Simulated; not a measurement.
## CmAs: parallel and opposed starts

Aim: find out whether CmAs carries moments, and which collinear order costs least.

Program: an electronic-structure code. Level of theory: LDA; plane-wave spin-polarised DFT, collinear, default PAW files, self-consistent single point. Results are calculated unless marked as measured.

In doubt: an open 5f shell, unless half filled, can sit in one of many states (steps 2, 3, 4), so energies may not be the lowest and differences between runs may mislead.

## Step 1: The starting structure

It takes space group Fm-3m (No. 225, cubic). The conventional cell has a = 5.901 Å, b = 5.901 Å, c = 5.901 Å, α = 90.00°, β = 90.00°, γ = 90.00°. Nearest to Cm lie 6 As at 2.95 Å. As has 6 Cm at 2.95 Å nearest. Farther neighbours are not listed.

## Step 2: Run 1 (ferro +)

The first start has every moment pointing the same way.

File input.yaml:

```yaml
crystal:
  lattice:
    - [0.0, 2.9505, 2.9505]
    - [2.9505, 0.0, 2.9505]
    - [2.9505, 2.9505, 0.0]
  atoms:
    - { symbol: Cm, position: [0.5, 0.5, 0.5], spin: 7.0 }
    - { symbol: As, position: [0.0, 0.0, 0.0] }
magnetization:
  spin_polarized: true
kpoints:
  mp_grid: { grid: [10, 10, 10] }
hamiltonian:
  xc: lda
scf:
  occupations: { method: fermi_dirac, width: 0.05 }
  lower_state_search: "off"
checkpoint:
  write: ground.run
  compress: false
  write_wavefunctions: false
  write_every: 100000
output:
  write_density: true
  write_potential: true
  elf: true
  volumetric_format: npy
```

Run with:

```bash
$ dft run input.yaml --threads 4 --pin off --max-ram 8192MiB --backend cpu --events-out ev --progress --plain --runs-dir out
```

Numbers of over 12 decimals in the logs are rounded to 6 here.

The log of the run:

```text
Engine: dft, x86_64-unknown-linux-gnu
Pseudopotentials: kind: paw
Pseudopotential: Cm, paw, valence charge 18, recommended cutoff 420 eV (normal), Cm.paw
Pseudopotential: As, paw, valence charge 15, recommended cutoff 420 eV (normal), As.paw
Functional definition: SPW92
  exchange = slater_x
  correlation = pw_c
Crystal: 2 atoms, lattice volume = 51.371 Å³
Basis set: ecut = 420 eV, 965 PW (Γ)
Bands: 24, of which v1, the nominal top of the filled ones, is band 17 counted from 1 (16 counted from 0)
Symmetry: 48 space group operations
Space group: Fm-3m (ITA 225), of the structure as read, at distance tolerance 3.7e-5 Å
Magnetic group: BNS 225.116 (UNI 1618), of the structure as read, at distance tolerance 3.7e-5 Å
k-points: 47 of 1000
Non-local potential: Cm, projectors of the file, l = 0: 3, l = 1: 2, l = 2: 2, l = 3: 3
Non-local potential: As, projectors of the file, l = 0: 2, l = 1: 2, l = 2: 3, l = 3: 1
PAW form: soft (Blöchl's): semilocal exchange-correlation on the pseudo side does not see the compensation charge
PAW frozen core: Cm, regenerated for the run's functional, and the local potential with it (the file was generated under x = pbe(κ = 0.804, μ = 0.219515), c = pbe(β = 0.066725))
PAW frozen core: As, regenerated for the run's functional, and the local potential with it (the file was generated under x = pbe(κ = 0.804, μ = 0.219515), c = pbe(β = 0.066725))
PAW one-centre angular grid: Cm, 590 points (default); XC on 64 Gauss nodes
PAW one-centre angular grid: As, 590 points (default); XC on 64 Gauss nodes
Initial density: superposition of atomic densities (chi_scale 0.1, normalization cell, long waves kept (reshape's long-wave potential 0.00 eV rms))
Starting moments: Σ|m| = 7 μB on 1 of 2 sites
Initial wavefunctions: pseudopotential atomic-orbital guess
Functional: x = slater, c = lda
SCF iter   1: F=—  HF=-20557.752336 eV  |F-HF|=—  |Δ(HF+E_count)|=         —  Δρ=1.30e-1 (↑1.30e-1 ↓6.03e-2)  dr2=8.92e0  dr2_m=3.50e0  M=6.402 μB ∫|m|=6.402 μB  β_m=0.59  ethr=3.10e-3  ⟨swp⟩=5.7  Hψ=8332  notcnv=0
Mixer restart at iter 1: flushing history
preconditioner: auto → Kerker (q_TF=auto, 2.534 Å⁻¹)  [metal: Δε(μ)=0.044 eV  Ē_g=10.511 eV  σ=0.050 eV  W_gap=0.22  n_scr=14 (ndim 8)  ℏωp=23.7 eV  f_vac=0.000  D(μ)=6.08/eV (n_scr^D=64)]
spin=Collinear: Kerker preconditioning applied to the charge; magnetization (m = ρ↑ − ρ↓) channel mixes plain (no charge-response kernel on spin).
SCF iter   2: F=—  HF=-20557.118996 eV  |F-HF|=—  |Δ(HF+E_count)|=   6.33e-1  Δρ=7.96e-2 (↑7.96e-2 ↓6.42e-2)  dr2=1.17e0  dr2_m=2.29e0  M=6.741 μB ∫|m|=6.804 μB  β_m=1.00  ethr=3.10e-3  ⟨swp⟩=2.5  Hψ=4759  notcnv=0  defer=16
SCF iter   3: F=—  HF=-20555.884897 eV  |F-HF|=—  |Δ(HF+E_count)|=    1.23e0  Δρ=2.16e-2 (↑2.09e-2 ↓2.16e-2)  dr2=2.58e-1  dr2_m=1.48e-1  M=6.878 μB ∫|m|=6.969 μB  β_m=1.00  ethr=3.10e-3  ⟨swp⟩=2.0  Hψ=3751  notcnv=0  defer=15
SCF iter   4: F=—  HF=-20556.810571 eV  |F-HF|=—  |Δ(HF+E_count)|=   9.26e-1  Δρ=8.39e-3 (↑3.94e-3 ↓8.39e-3)  dr2=3.43e-2  dr2_m=1.53e-2  M=6.946 μB ∫|m|=7.061 μB  β_m=1.00  ethr=7.81e-4  ⟨swp⟩=2.2  Hψ=4103  notcnv=0  defer=15
SCF iter   5: F=—  HF=-20557.300219 eV  |F-HF|=—  |Δ(HF+E_count)|=   4.90e-1  Δρ=2.80e-3 (↑1.94e-3 ↓2.80e-3)  dr2=2.00e-2  dr2_m=1.41e-4  M=6.948 μB ∫|m|=7.073 μB  β_m=0.30  ethr=1.04e-4  ⟨swp⟩=1.6  Hψ=3831  notcnv=0  defer=15
Mixer restart at iter 5: flushing history
spin-set hold released at iteration 5 (site moments contracting): the magnetisation degrees of freedom join the quasi-Newton model from the next iteration; the mixer history was flushed
SCF iter   6: F=—  HF=-20557.612887 eV  |F-HF|=—  |Δ(HF+E_count)|=   3.13e-1  Δρ=2.00e-3 (↑1.32e-3 ↓2.00e-3)  dr2=9.71e-3  dr2_m=1.57e-4  M=6.949 μB ∫|m|=7.074 μB  β_m=0.65  ethr=6.07e-5  ⟨swp⟩=2.4  Hψ=4009  notcnv=0  defer=15
SCF iter   7: F=—  HF=-20557.910136 eV  |F-HF|=—  |Δ(HF+E_count)|=   2.97e-1  Δρ=6.24e-4 (↑5.54e-4 ↓6.24e-4)  dr2=1.09e-3  dr2_m=1.51e-5  M=6.950 μB ∫|m|=7.079 μB  β_m=0.59  ethr=2.94e-5  ⟨swp⟩=2.0  Hψ=4484  notcnv=0  defer=15
SCF iter   8: F=—  HF=-20557.909861 eV  |F-HF|=—  |Δ(HF+E_count)|=   2.75e-4  Δρ=2.93e-4 (↑2.93e-4 ↓2.83e-4)  dr2=1.44e-4  dr2_m=4.09e-6  M=6.949 μB ∫|m|=7.078 μB  β_m=0.72  ethr=3.31e-6  ⟨swp⟩=2.9  Hψ=4405  notcnv=0  defer=15
SCF iter   9: F=—  HF=-20557.909865 eV  |F-HF|=—  |Δ(HF+E_count)|=   3.03e-6  Δρ=1.39e-4 (↑1.24e-4 ↓1.39e-4)  dr2=3.91e-5  dr2_m=2.64e-7  M=6.949 μB ∫|m|=7.077 μB  β_m=0.86  ethr=4.35e-7  ⟨swp⟩=1.6  Hψ=2740  notcnv=0  defer=15
SCF iter  10: F=—  HF=-20557.909868 eV  |F-HF|=—  |Δ(HF+E_count)|=   3.13e-6  Δρ=2.64e-5 (↑2.63e-5 ↓2.64e-5)  dr2=1.69e-6  dr2_m=2.17e-8  M=6.949 μB ∫|m|=7.077 μB  β_m=0.89  ethr=1.18e-7  ⟨swp⟩=2.0  Hψ=2806  notcnv=0  defer=15
SCF iter  11: F=—  HF=-20557.909868 eV  |F-HF|=—  |Δ(HF+E_count)|=   2.46e-7  Δρ=1.26e-5 (↑1.07e-5 ↓1.26e-5)  dr2=3.81e-7  dr2_m=1.72e-9  M=6.949 μB ∫|m|=7.077 μB  β_m=0.86  ethr=5.13e-9  ⟨swp⟩=2.5  Hψ=3576  notcnv=0  defer=15
SCF iter  12: F=—  HF=-20557.909868 eV  |F-HF|=—  |Δ(HF+E_count)|=   7.67e-8  Δρ=9.58e-6 (↑9.58e-6 ↓8.20e-6)  dr2=1.26e-7  dr2_m=5.81e-10  M=6.949 μB ∫|m|=7.077 μB  β_m=0.93  ethr=3.03e-10  ⟨swp⟩=4.4  Hψ=7891  notcnv=0
SCF iter  13: F=-20557.909868 eV  HF=-20557.909868 eV  |F-HF|=5.68e-9  |Δ(HF+E_count)|=   2.37e-8  Δρ=2.28e-6 (↑2.28e-6 ↓1.88e-6)  dr2=1.06e-8  dr2_m=1.12e-10  M=6.949 μB ∫|m|=7.077 μB  ethr=3.03e-10  ⟨swp⟩=2.6  Hψ=5371  notcnv=0
SCF 1 converged in 13 iterations: F = -20557.909868 eV  dr2 = 1.06e-8
  greatest PAW one-centre occupation: 0.999 electrons in one spin orbital (limit 2), on the As atom at site 1 (counted from 0), in its partial waves of l = 2
SCF converged after 13 iterations
Magnetization: 6.9488 μB (19.9744 up, 13.0256 down)
Absolute magnetization: 7.0742 μB (∫|ρ↑−ρ↓|, with the PAW one-centre terms)
Spin contamination: 0.0379 ħ² per cell (⟨S²⟩ above its minimum at these occupations)
Per-site moments (μB) at R_I (Å): [(6.661442, 1.217081), (-0.058422, 1.217081)]
Free energy (F): -20557.909868 eV
Harris-Foulkes:  -20557.909868 eV  (|F-HF|=5.68e-9)
Internal energy: -20557.906930 eV  (E = F + TS)
E sigma→0 (E₀):  -20557.908399 eV
Entropy (-TS):   -0.002938 eV (-1.469 meV/atom)
Fermi energy:    12.779940 eV
--- Per-component energies (eV) ---
  E_band       = -198.375533
  E_kinetic    = 462.123723
  E_local      = -3450.440525  (includes V_loc(G=0)·N_el)
  E_nonlocal   = 121.401159
  E_hartree    = 1598.609350
  E_xc         = -254.679149
  E_vxc        = -272.837101  (∫ρ·V_xc dr)
  E_paw        = -15248.264059  (= ΣΔE_a)
  E_vpaw       = -255.836350  (= ΣTr[D̂ρ^β])
  E_aug_tail   = 0.000011  (compensation charges beyond the density's cutoff)
  E_ewald      = -3789.082151
  E_core_change = 2.424712  (= ΣΔE_core)
  E_smearing   = -0.002938  (= −TS)
  E_closure    = -0.000000  (closes the sum)
  Σ components = -20557.909868   (vs F -20557.909868, Δ=0.00e0)
--- Band table (eV; the first three rows and the last of 94) ---
  k-point 0 ↑: bands = [... 13 lower, 10.0207, 10.2512, 10.2512, 10.2512, 13.8403, 13.8403, 13.8403, 13.8910, ... 3 higher]
  k-point 1 ↑: bands = [... 13 lower, 10.0289, 10.2303, 10.2303, 10.2520, 12.5920, 13.0002, 13.0002, 14.1385, ... 3 higher]
  k-point 2 ↑: bands = [... 13 lower, 10.0512, 10.1816, 10.1816, 10.2540, 11.3492, 12.0491, 12.0491, 14.5199, ... 3 higher]
  k-point 46 ↓: bands = [... 13 lower, 13.3214, 13.5011, 13.6435, 13.6674, 13.7412, 13.7988, 13.9930, 15.8790, ... 3 higher]
```

The job ended after 2.3 s (4 threads of Intel Xeon 6975P-C (Granite Rapids), shared host; peak memory 0.46 GiB).

Site moment by atom:

| atom | site moment (μB) |
| --- | --- |
| Cm1 | 6.66 |
| As2 | -0.06 |

The run ends ferromagnetic, with moments up to 6.66 μB.

Spin density in the ac plane of the conventional cell at fractional y = 0.000, with atoms of Cm and As within 0.2 Å of it.

Values in units of 1e0 e/Å³, 16 rows by 16 columns, each cell a mean:
```
0.0 0.0 0.0 0.0 0.0 0.2 1.4 5.0 6.4 2.7 0.5 0.1 0.0 0.0 0.0 0.0
0.0 0.0 0.0 0.0 0.0 0.1 0.5 1.4 1.8 0.8 0.2 0.0 0.0 0.0 0.0 0.0
0.0 0.0 0.0 0.0 0.0 0.0 0.1 0.2 0.3 0.2 0.1 0.0 0.0 0.0 0.0 0.0
0.0 0.0 0.0 0.0 0.0 0.0 0.0 0.0 0.0 0.0 0.0 0.0 0.0 0.0 0.0 0.0
0.1 0.1 0.0 0.0 0.0 0.0 0.0 0.0 0.0 0.0 0.0 0.0 0.0 0.0 0.0 0.1
0.7 0.4 0.1 0.0 0.0 0.0 0.0 0.0 0.0 0.0 0.0 0.0 0.0 0.1 0.2 0.5
3.5 1.6 0.4 0.1 0.0 0.0 0.0 0.0 0.0 0.0 0.0 0.0 0.0 0.2 0.8 2.7
8.3 3.5 0.7 0.1 0.0 0.0 0.0 0.0 0.0 0.0 0.0 0.0 0.0 0.3 1.8 6.4
6.4 2.7 0.5 0.1 0.0 0.0 0.0 0.0 0.0 0.0 0.0 0.0 0.0 0.2 1.4 5.0
1.8 0.8 0.2 0.0 0.0 0.0 0.0 0.0 0.0 0.0 0.0 0.0 0.0 0.1 0.5 1.4
0.3 0.2 0.1 0.0 0.0 0.0 0.0 0.0 0.0 0.0 0.0 0.0 0.0 0.0 0.1 0.2
0.0 0.0 0.0 0.0 0.0 0.0 0.0 0.0 0.0 0.0 0.0 0.0 0.0 0.0 0.0 0.0
0.0 0.0 0.0 0.0 0.0 0.0 0.0 0.1 0.1 0.1 0.0 0.0 0.0 0.0 0.0 0.0
0.0 0.0 0.0 0.0 0.0 0.1 0.2 0.5 0.7 0.4 0.1 0.0 0.0 0.0 0.0 0.0
0.0 0.0 0.0 0.0 0.0 0.2 0.8 2.7 3.5 1.6 0.4 0.1 0.0 0.0 0.0 0.0
0.0 0.0 0.0 0.0 0.0 0.3 1.8 6.4 8.3 3.5 0.7 0.1 0.0 0.0 0.0 0.0
```
Columns run along a (5.9 Å), rows up along c (5.9 Å), edges of the conventional cell, whose origin can differ from the input's. Atoms in or near the plane, at fractional coordinates: Cm at (0.50, 0.00), Cm at (0.00, 0.50), As at (0.00, 0.00), As at (0.50, 0.50).

Valence density in the ac plane of the conventional cell at fractional y = 0.000, with atoms of Cm and As within 0.2 Å of it. It is the smooth field of the valence electrons, not physical close to the nuclei.

Ten steps, logarithmic in the rise over the least value, from '0' (0 e/Å³) to '9' (25 e/Å³), each cell a mean:
```
9631135776411248
5311014554210124
2110001332100012
1000000111000001
2100001111000011
4310011332100124
6531013675211246
8642125997311357
7641124896311357
5421012453110145
3210001221100013
1100000110000001
1100001121000011
3210012443100113
7521124665310136
9731135786421259
```
Columns run along a (5.9 Å), rows up along c (5.9 Å), edges of the conventional cell, whose origin can differ from the input's. Atoms in or near the plane, at fractional coordinates: Cm at (0.50, 0.00), Cm at (0.00, 0.50), As at (0.00, 0.00), As at (0.50, 0.50).

ELF in the ac plane of the conventional cell at fractional y = 0.000, with atoms of Cm and As within 0.2 Å of it. It is the smooth field of the valence electrons, not physical close to the nuclei.

Values, 16 rows by 16 columns, each cell a mean:
```
0.24 0.45 0.66 0.56 0.25 0.44 0.55 0.37 0.31 0.49 0.55 0.28 0.40 0.66 0.57 0.30
0.54 0.63 0.68 0.53 0.19 0.29 0.52 0.55 0.54 0.57 0.42 0.18 0.36 0.65 0.66 0.57
0.66 0.66 0.63 0.43 0.15 0.14 0.29 0.44 0.47 0.37 0.19 0.11 0.29 0.57 0.65 0.66
0.40 0.38 0.33 0.23 0.14 0.15 0.19 0.25 0.26 0.22 0.17 0.14 0.19 0.29 0.36 0.40
0.31 0.23 0.14 0.11 0.23 0.43 0.53 0.56 0.56 0.55 0.49 0.33 0.14 0.11 0.18 0.28
0.56 0.49 0.29 0.14 0.33 0.63 0.68 0.66 0.65 0.67 0.67 0.49 0.17 0.19 0.42 0.55
0.45 0.54 0.49 0.23 0.38 0.66 0.63 0.45 0.39 0.55 0.67 0.55 0.22 0.37 0.57 0.49
0.23 0.45 0.56 0.31 0.40 0.66 0.54 0.24 0.22 0.39 0.65 0.56 0.26 0.47 0.54 0.31
0.31 0.49 0.55 0.28 0.40 0.66 0.57 0.30 0.24 0.45 0.66 0.56 0.25 0.44 0.55 0.37
0.54 0.57 0.42 0.18 0.36 0.65 0.66 0.57 0.54 0.63 0.68 0.53 0.19 0.29 0.52 0.55
0.47 0.37 0.19 0.11 0.29 0.57 0.65 0.66 0.66 0.66 0.63 0.43 0.15 0.14 0.29 0.44
0.26 0.22 0.17 0.14 0.19 0.29 0.36 0.40 0.40 0.38 0.33 0.23 0.14 0.15 0.19 0.25
0.56 0.55 0.49 0.33 0.14 0.11 0.18 0.28 0.31 0.23 0.14 0.11 0.23 0.43 0.53 0.56
0.65 0.67 0.67 0.49 0.17 0.19 0.42 0.55 0.56 0.49 0.29 0.14 0.33 0.63 0.68 0.66
0.39 0.55 0.67 0.55 0.22 0.37 0.57 0.49 0.45 0.54 0.49 0.23 0.38 0.66 0.63 0.45
0.22 0.39 0.65 0.56 0.26 0.47 0.54 0.31 0.23 0.45 0.56 0.31 0.40 0.66 0.54 0.24
```
Columns run along a (5.9 Å), rows up along c (5.9 Å), edges of the conventional cell, whose origin can differ from the input's. Atoms in or near the plane, at fractional coordinates: Cm at (0.50, 0.00), Cm at (0.00, 0.50), As at (0.00, 0.00), As at (0.50, 0.50).

## Step 3: Start 2: antiferro q=(0,1/2,1/2) +−

Wavevectors q are in fractions of the reciprocal vectors of the first cell as typed.

Opposed moments come next; the k mesh has the same density, so that energies compare.

This order needs a doubled cell of 4 atoms.

input.yaml, the sections that differ from step 2:

```yaml
crystal:
  lattice:
    - [0.0, 2.9505, 2.9505]
    - [5.901, 0.0, 5.901]
    - [5.901, 2.9505, 2.9505]
  atoms:
    - { symbol: Cm, position: [0.5, 0.0, 0.5], spin: 7.0 }
    - { symbol: Cm, position: [0.5, 0.5, 0.5], spin: -7.0 }
    - { symbol: As, position: [0.0, 0.0, 0.0] }
    - { symbol: As, position: [0.0, 0.5, 0.0] }
kpoints:
  mp_grid: { grid: [10, 5, 10] }
# magnetization, hamiltonian, scf, checkpoint: as in step 2
# output: removed
```

The log of the run:

```text
basis.fft_grid_basis auto: the FFT boxes are laid along the combinations [[1, 0, 0], [0, 1, -1], [-1, 0, 1]] of the cell's own vectors, 4.173, 4.173 and 5.901 Å long. The dense box has 30×30×40 points. Along the cell's own vectors, as sized, it would have 30×60×50, 2.50 times as many. basis.fft_grid_basis: typed keeps the cell's own vectors: state it where this run's energies or levels are differenced outside the engine with another run's, or held beside a run that keeps those vectors.
[...]
Crystal: 4 atoms, lattice volume = 102.742 Å³
Basis set: ecut = 420 eV, 1963 PW (Γ), FFT grids on a1, a2−a3, −a1+a3
Bands: 48, of which v1, the nominal top of the filled ones, is band 33 counted from 1 (32 counted from 0)
Symmetry: 16 space group operations
[...]
k-points: 63 of 500
[...]
Starting moments: Σ|m| = 14 μB on 2 of 4 sites
Starting magnetic order: antiferromagnet; a translation exchanges its spin sublattices: spin-degenerate at every k-point
[...]
SCF iter   1: F=—  HF=-41115.609988 eV  |F-HF|=—  |Δ(HF+E_count)|=         —  Δρ=1.01e-1 (↑1.01e-1 ↓1.01e-1)  dr2=1.78e1  dr2_m=7.03e0  M=0.000 μB ∫|m|=12.260 μB  β_m=0.18  ethr=3.10e-3  ⟨swp⟩=5.4  Hψ=9872  notcnv=0  defer=38
[...]
SCF iter  14: F=-41115.819589 eV  HF=-41115.819589 eV  |F-HF|=1.46e-11  |Δ(HF+E_count)|=   3.79e-9  Δρ=5.77e-7 (↑5.77e-7 ↓5.77e-7)  dr2=1.16e-9  dr2_m=6.92e-12  M=0.000 μB ∫|m|=13.867 μB  ethr=5.51e-11  ⟨swp⟩=1.0  Hψ=7471  notcnv=0
SCF 1 converged in 14 iterations: F = -41115.819589 eV  dr2 = 1.16e-9
[...]
SCF converged after 14 iterations
an eigenvalue changed by more than its tolerance at an iteration that met the thresholds in force, so the SCF went on 1 time: the last check found none over its tolerance
Magnetization: 0.0000 μB (33.0000 up, 33.0000 down)
Absolute magnetization: 13.8662 μB (∫|ρ↑−ρ↓|, with the PAW one-centre terms)
[...]
Per-site moments (μB) at R_I (Å): [(6.611262, 1.217081), (-6.611262, 1.217081), (0.036810, 1.217081), (-0.036810, 1.217081)]
Free energy (F): -41115.819589 eV
[...]
Internal energy: -41115.815347 eV  (E = F + TS)
E sigma→0 (E₀):  -41115.817468 eV
Entropy (-TS):   -0.004241 eV (-1.060 meV/atom)
Fermi energy:    12.615421 eV
[...]
```

The job ended after 4.1 s (4 threads; peak memory 0.74 GiB).

Site moment by atom:

| atom | site moment (μB) |
| --- | --- |
| Cm1 | 6.61 |
| Cm2 | -6.61 |
| As3 | 0.04 |
| As4 | -0.04 |

The run ends antiferromagnetic, with moments up to 6.61 μB.

## Step 4: Run 3 (antiferro q=(0,0,1/2) +−)

The density is converged from the given moments; the state reached depends on that start.

The cell is doubled to 4 atoms to hold this order.

This run holds the same structure in another cell (b 8.345 → 4.173 Å, c 7.227 → 8.345 Å, α 30.0 → 60.0°, β 54.7 → 60.0°).

input.yaml, the sections that differ from step 3:

```yaml
crystal:
  lattice:
    - [0.0, 2.9505, 2.9505]
    - [2.9505, 0.0, 2.9505]
    - [5.901, 5.901, 0.0]
  atoms:
    - { symbol: Cm, position: [0.5, 0.5, 0.25], spin: 7.0 }
    - { symbol: Cm, position: [0.5, 0.5, 0.75], spin: -7.0 }
    - { symbol: As, position: [0.0, 0.0, 0.0] }
    - { symbol: As, position: [0.0, 0.0, 0.5] }
kpoints:
  mp_grid: { grid: [10, 10, 5] }
# magnetization, hamiltonian, scf, checkpoint: as in step 3
```

The log of the run:

```text
[...]
Crystal: 4 atoms, lattice volume = 102.742 Å³
Basis set: ecut = 420 eV, 1973 PW (Γ)
Bands: 48, of which v1, the nominal top of the filled ones, is band 33 counted from 1 (32 counted from 0)
Symmetry: 12 space group operations
[...]
k-points: 58 of 500
[...]
Starting moments: Σ|m| = 14 μB on 2 of 4 sites
[...]
Absolute magnetization: 13.8929 μB (∫|ρ↑−ρ↓|, with the PAW one-centre terms)
[...]
Per-site moments (μB) at R_I (Å): [(6.620485, 1.217081), (-6.620485, 1.217081), (1.7515236569656158e-16, 1.217081), (-1.7085277783995645e-16, 1.217081)]
Free energy (F): -41115.803196 eV
[...]
Internal energy: -41115.798912 eV  (E = F + TS)
E sigma→0 (E₀):  -41115.801054 eV
Entropy (-TS):   -0.004284 eV (-1.071 meV/atom)
Fermi energy:    12.493580 eV
[...]
[key lines of the parts left out:]
SCF converged after 14 iterations
Magnetization: 0.0000 μB (33.0000 up, 33.0000 down)
```

The job ended after 3.1 s (4 threads; peak memory 0.73 GiB; 11 s of CPU time).

Site moment by atom:

| atom | site moment (μB) |
| --- | --- |
| Cm1 | 6.62 |
| Cm2 | -6.62 |
| As3 | 0.00 |
| As4 | 0.00 |

The run ends antiferromagnetic, with moments up to 6.62 μB, 4.13 meV an atom above the first run in free energy.

## Step 5: Ranking

Lowest of the starts tried; no proof of the ground state. Ranking, by row:

| typed order | final state | order kept | energy over the lowest (meV an atom) | energy (meV a magnetic atom) | largest moment (μB) | net moment (μB a cell) | atoms |
| --- | --- | --- | --- | --- | --- | --- | --- |
| ferro + | ferromagnetic | yes | 0 | 0 | 6.661 | 6.949 | 2 |
| antiferro q=(0,1/2,1/2) +- | antiferromagnetic | yes | 0.037 | 0.073 | 6.611 | 0 | 4 |
| antiferro q=(0,0,1/2) +- | antiferromagnetic | yes | 4.135 | 8.27 | 6.62 | 0 | 4 |

## Step 6: Outcome

| Quantity | Value |
| --- | --- |
| lowest state found | ferromagnetic (typed ferro +) |
| largest site moment in that state | 6.66 μB |
| net moment a cell in that state | 6.95 μB |
| next state | antiferromagnetic, 0.0734 meV a magnetic atom higher |

Of the runs that finished, the ferromagnetic state from the start «ferro +» lies lowest, with moments up to 6.66 μB, 0.073 meV a magnetic atom below the next, an antiferromagnetic state. The two lowest states lie so close that the mesh, the functional or spin–orbit coupling could swap them. The moments on Cm change by no more than 1 % between the orders, so they keep their size. The smearing matters: by the energies extrapolated to zero width, «antiferro q=(0,1/2,1/2) +−» would come first. These are free energies at a smearing of 0.05 eV.

To bear in mind: Only free energies at a smearing of 0.05 eV are compared; with states at the Fermi level the differences shift at zero width. Only the starts of this study were tried; further patterns, canted and longer-period orders are not in the ranking. The cell is a database entry; whether it is the phase that this substance takes at low temperature was not checked, so the results belong to this structure alone. The program's own search for lower states was off in the run that this rests on. Open f shells have many stationary orbital fillings and no spin–orbit coupling acts here, so the state need not be the lowest and spin-only moments miss the orbital part.

[Logs and program files are shortened in this print: banners, set-up blocks, solver, clock and traceback lines can be left out without a mark of their own.]

[Logs are printed without paths, hosts, clocks, repeated set-up lines and the standing remarks that a program may print on its own settings, such as how far it seeks lower states.]

[Hosts, paths, dates, database ids (printed as entryN), source tags and the programs' standing remarks are cut or masked in the printed files.]

[Where a cell is said to come from a database of computed structures, the database is the Materials Project.]
